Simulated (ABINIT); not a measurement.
# PtSeS (P3m1): G0W0 with and without spin-orbit coupling

Is the spin-orbit change of the gap of PtSeS (P3m1) the same in DFT and in GW?

Program: ABINIT 10.8.3. Level of theory: PBEsol and many-body steps on it, plane waves. Results are calculated unless marked as measured.

Report form: the programs' logs are mostly left out.

## 1. Starting point

Symmetry: P3m1, No. 156, trigonal system. Conventional cell: a = 3.682 Å, b = 3.682 Å, c = 5.426 Å, α = 90.00°, β = 90.00°, γ = 120.00°. Nearest to Pt lie 3 S at 2.44 Å and 3 Se at 2.51 Å. Nearest to Se lie 3 Pt at 2.51 Å. Nearest to S lie 3 Pt at 2.44 Å. Farther neighbours and most contacts between anions are not listed.

The cell and positions are those that the Materials Project relaxed with its own functionals (PBE, PBE+U or r2SCAN), kept fixed. Spin-orbit coupling is left out unless a step names it.

## 2. Empty states on the mesh, 3×3×2 mesh, 59 bands

This step: ABINIT 10.8.3; DFT, PBEsol, plane waves, norm-conserving pseudopotentials.

The sums over transitions need many empty states on a uniform mesh; this step solves for them.

Input file run.abi:

```
acell 3*1.0 Angstrom
rprim 
  3.682483399834 -0.000000000008 0.000000000000
  -1.841241699910 3.189124173275 0.000000000000
  0.000000000000 0.000000000000 5.426380000000
ntypat 3
znucl 78 34 16
natom 3
typat 1 2 3
xred 
  0.333333333333 0.666666666667 0.008069000000
  -0.000000000000 0.000000000000 0.761670000000
  0.666666666667 0.333333333333 0.230261000000
pp_dirpath "pseudos"
pseudos "Pt.upf, Se.upf, S.upf"
ecut 48
ngkpt 3 3 2
nshiftk 1
shiftk 0 0 0
kptopt 1
chksymbreak 0
iscf -2
irdden 1
istwfk *1
nband 59
nbdbuf 4
tolwfr 1e-09
nstep 60
prtvol 0
indata_prefix "in"
outdata_prefix "out"
tmpdata_prefix "tmp"
```

Started as:

```sh
> OMP_NUM_THREADS=1 mpirun -n 6 abinit run.abi > log
```

Run time: 27 s. Hardware: 6 MPI ranks of Arm Neoverse N1, shared host; peak memory 0.47 GiB.

Numbers from this step:

```yaml
gap: 0.4150 eV
k_of_the_valence_top: 0, 0, 0
k_of_the_conduction_bottom: 0.3333, 0.3333, 0
least_direct_gap: 1.736 eV
k_points_computed: 6
lowest_point_of_the_top_converged_band_above_the_valence_top: 28.35 eV
```

On this mesh the gap is 0.415 eV.

The density comes from a self-consistent run that is not shown.

## 3. Screening, 3×3×2 mesh, 55 bands, screening to 98 eV

The RPA dielectric matrix is built and inverted for each q.

This step: RPA screening on PBEsol, plane waves, norm-conserving pseudopotentials.

run.abi, as its differences from that of step 2:

```diff
@@ -21,10 +21,11 @@
 chksymbreak 0
-iscf -2
-irdden 1
 istwfk *1
-nband 59
-nbdbuf 4
-tolwfr 1e-09
-nstep 60
-prtvol 0
+occopt 1
+irdwfk 1
+optdriver 3
+nband 55
+ecuteps 3.6
+inclvkb 0
+awtr 1
+symchi 1
 indata_prefix "in"
```

Started as:

```sh
> OMP_NUM_THREADS=1 mpirun -n 8 abinit run.abi > log
```

Elapsed: 11 s, on 8 MPI ranks; peak memory 1.2 GiB; 85 s of CPU time.

This step gave:

| Item | Value |
| --- | --- |
| ε∞ with local fields, on this mesh, along the program's q direction | 13.60 |
| the same without local fields | 16.64 |
| plasma frequency | 32.23 eV |
| plane waves in the screening matrix | 135 |

Local fields lower ε∞ by 18 %. On a Γ-centred mesh this coarse the value itself is usually too large, while a short band sum pulls it down.

## 4. Scalar-relativistic

The self-energy is evaluated for the states that the input lists, and the levels follow from it, in one-shot runs by the linearised quasiparticle equation.

This step: G0W0 on PBEsol, plane waves, norm-conserving pseudopotentials.

run.abi, as its differences from that of step 3:

```diff
@@ -24,8 +24,17 @@
 irdwfk 1
-optdriver 3
+optdriver 4
 nband 55
+gwcalctyp 0
+ecutsigx 48
+symsigma 1
+nkptgw 2
+kptgw 
+  0.0000000000 0.0000000000 0.0000000000
+  0.3333333333 0.3333333333 0.0000000000
+bdgw 
+  22 26
+  23 26
 ecuteps 3.6
-inclvkb 0
-awtr 1
-symchi 1
+irdscr 1
+ppmodel 1
 indata_prefix "in"
```

Elapsed: 6.8 s, on 8 MPI ranks; peak memory 0.93 GiB.

Numbers from this step:

- G0W0 gap on the points computed: 1.176 eV
- starting gap on the mesh: 0.4150 eV
- k of the valence top: 0, 0, 0
- k of the conduction bottom: 0.3333, 0.3333, 0
- Z at the valence top: 0.789
- Z at the conduction bottom: 0.797
- least direct G0W0 gap on the computed points: 2.399 eV

The gap on the mesh goes from 0.41 eV to 1.18 eV, a correction of +0.76 eV.

## 5. Empty states on the mesh, 3×3×2 mesh, 120 bands

This step: DFT, PBEsol with spin-orbit coupling, plane waves, norm-conserving pseudopotentials.

run.abi, as its differences from that of step 4:

```diff
@@ -16,2 +16,3 @@
 ecut 48
+nspinor 2
 ngkpt 3 3 2
@@ -21,20 +22,10 @@
 chksymbreak 0
+iscf -2
+irdden 1
 istwfk *1
-occopt 1
-irdwfk 1
-optdriver 4
-nband 55
-gwcalctyp 0
-ecutsigx 48
-symsigma 1
-nkptgw 2
-kptgw 
-  0.0000000000 0.0000000000 0.0000000000
-  0.3333333333 0.3333333333 0.0000000000
-bdgw 
-  22 26
-  23 26
-ecuteps 3.6
-irdscr 1
-ppmodel 1
+nband 120
+nbdbuf 10
+tolwfr 1e-09
+nstep 60
+prtvol 0
 indata_prefix "in"
```

Started as:

```sh
> OMP_NUM_THREADS=1 mpirun -n 6 abinit run.abi > log
```

It took 2.9 min on 6 MPI ranks; peak memory 0.73 GiB.

This step gave:

- gap: 0.3913 eV
- k of the valence top: 0, 0, 0
- k of the conduction bottom: 0.3333, 0.3333, 0
- least direct gap: 1.586 eV
- k points computed: 6
- lowest point of the top converged band, above the valence top: 28.51 eV

On this mesh the gap is 0.391 eV.

The density comes from a self-consistent run that is not shown, made with spin-orbit coupling and fully relativistic files.

## 6. Screening, 3×3×2 mesh, 110 bands, screening to 98 eV

This step: RPA screening on PBEsol with spin-orbit coupling, plane waves, norm-conserving pseudopotentials.

run.abi, as its differences from that of step 5:

```diff
@@ -22,10 +22,11 @@
 chksymbreak 0
-iscf -2
-irdden 1
 istwfk *1
-nband 120
-nbdbuf 10
-tolwfr 1e-09
-nstep 60
-prtvol 0
+occopt 1
+irdwfk 1
+optdriver 3
+nband 110
+ecuteps 3.6
+inclvkb 0
+awtr 1
+symchi 1
 indata_prefix "in"
```

Started as:

```sh
> OMP_NUM_THREADS=1 mpirun -n 8 abinit run.abi > log
```

The job ended after 65 s (8 MPI ranks; peak memory 3.2 GiB).

This step gave:

| Quantity | Value |
| --- | --- |
| ε∞ with local fields, on this mesh, along the program's q direction | 13.44 |
| the same without local fields | 16.35 |
| plasma frequency | 32.23 eV |
| plane waves in the screening matrix | 135 |

## 7. With spin-orbit coupling

This step: G0W0 on PBEsol with spin-orbit coupling, plane waves, norm-conserving pseudopotentials.

run.abi, as its differences from that of step 6:

```diff
@@ -25,8 +25,17 @@
 irdwfk 1
-optdriver 3
+optdriver 4
 nband 110
+gwcalctyp 0
+ecutsigx 48
+symsigma 0
+nkptgw 2
+kptgw 
+  0.0000000000 0.0000000000 0.0000000000
+  0.3333333333 0.3333333333 0.0000000000
+bdgw 
+  45 52
+  46 51
 ecuteps 3.6
-inclvkb 0
-awtr 1
-symchi 1
+irdscr 1
+ppmodel 1
 indata_prefix "in"
```

It took 36 s on 8 MPI ranks; peak memory 2.3 GiB.

Numbers from this step:

* G0W0 gap on the points computed: 1.142 eV
* starting gap on the mesh: 0.3913 eV
* k of the valence top: 0, 0, 0
* k of the conduction bottom: 0.3333, 0.3333, 0
* Z at the valence top: 0.79
* Z at the conduction bottom: 0.798
* least direct G0W0 gap on the computed points: 2.154 eV

Against G0W0 in ABINIT (3×3×2 mesh, 55 bands, screening to 98 eV, Godby-Needs plasmon pole), the gap moves by −0.034 eV.

## 8. Side by side

Times are wall times on 8 MPI ranks of Arm Neoverse N1, shared host, good to a factor of about two. A run's time includes the screening step that it read.

```tsv
run	mesh	bands	screening cutoff (eV)	DFT gap (eV)	gap on the mesh (eV)	direct (eV)	ε∞ used	time
scalar-relativistic	3×3×2	55	98	0.415	1.176	2.399	13.60	18 s
with spin-orbit coupling	3×3×2	110	98	0.391	1.142	2.154	13.44	1.7 min
```

## 9. Outcome

```
scalar-relativistic      : 1.176 eV
with spin-orbit coupling : 1.142 eV
known limits             : not at the basis limit; screening head approximate; no spin polarisation; d states lean on the start; no spin-orbit coupling in some runs; coarse k mesh
```

With spin-orbit coupling: −0.034 eV against scalar-relativistic, −0.024 eV of it in the start. Bands and cutoff are finite, so the gap is not at the basis limit. The miss can reach some tenths of an eV and take either sign; the mesh is an error of its own. In the G0W0 runs levels were corrected at 2 k points alone, so a gap called «on the mesh» is the least over those, and an edge elsewhere would be missed. The 3×3×2 mesh is coarse for this cell, which bears on the long-range parts of exchange and screening. The long-wavelength limit of the screening leaves out the non-local commutator, which shifts ε∞. The runs have no spin polarisation. For a closed low-spin shell that is the natural state; where a d or f shell is open it is a constraint, and the gap is then not the crystal's own. With d states at the gap, one-shot GW leans hard on its start.

[Paths, hosts, dates, memory and timing lines, banners, echoed tables and standing remarks are left out of the program output.]

[Logs are printed without paths, hosts, clocks, repeated set-up lines and the standing remarks that a program may print on its own settings, such as how far it seeks lower states.]

[Runs of the session that timed out or met a known fault of the program may be left out.]

[Hosts, paths, dates, database ids (printed as entryN), source tags and the programs' standing remarks are cut or masked in the printed files.]

[G0W0 gaps are taken among the corrected bands and points alone; a level outside them can change the order at an edge.]

[Where the unnamed code stands beside ABINIT at settings called matched, ABINIT's density can come from a denser mesh and the files from another edition; pairs whose starting gaps differed by over 0.03 eV were left out, so agreement reads better than it is.]
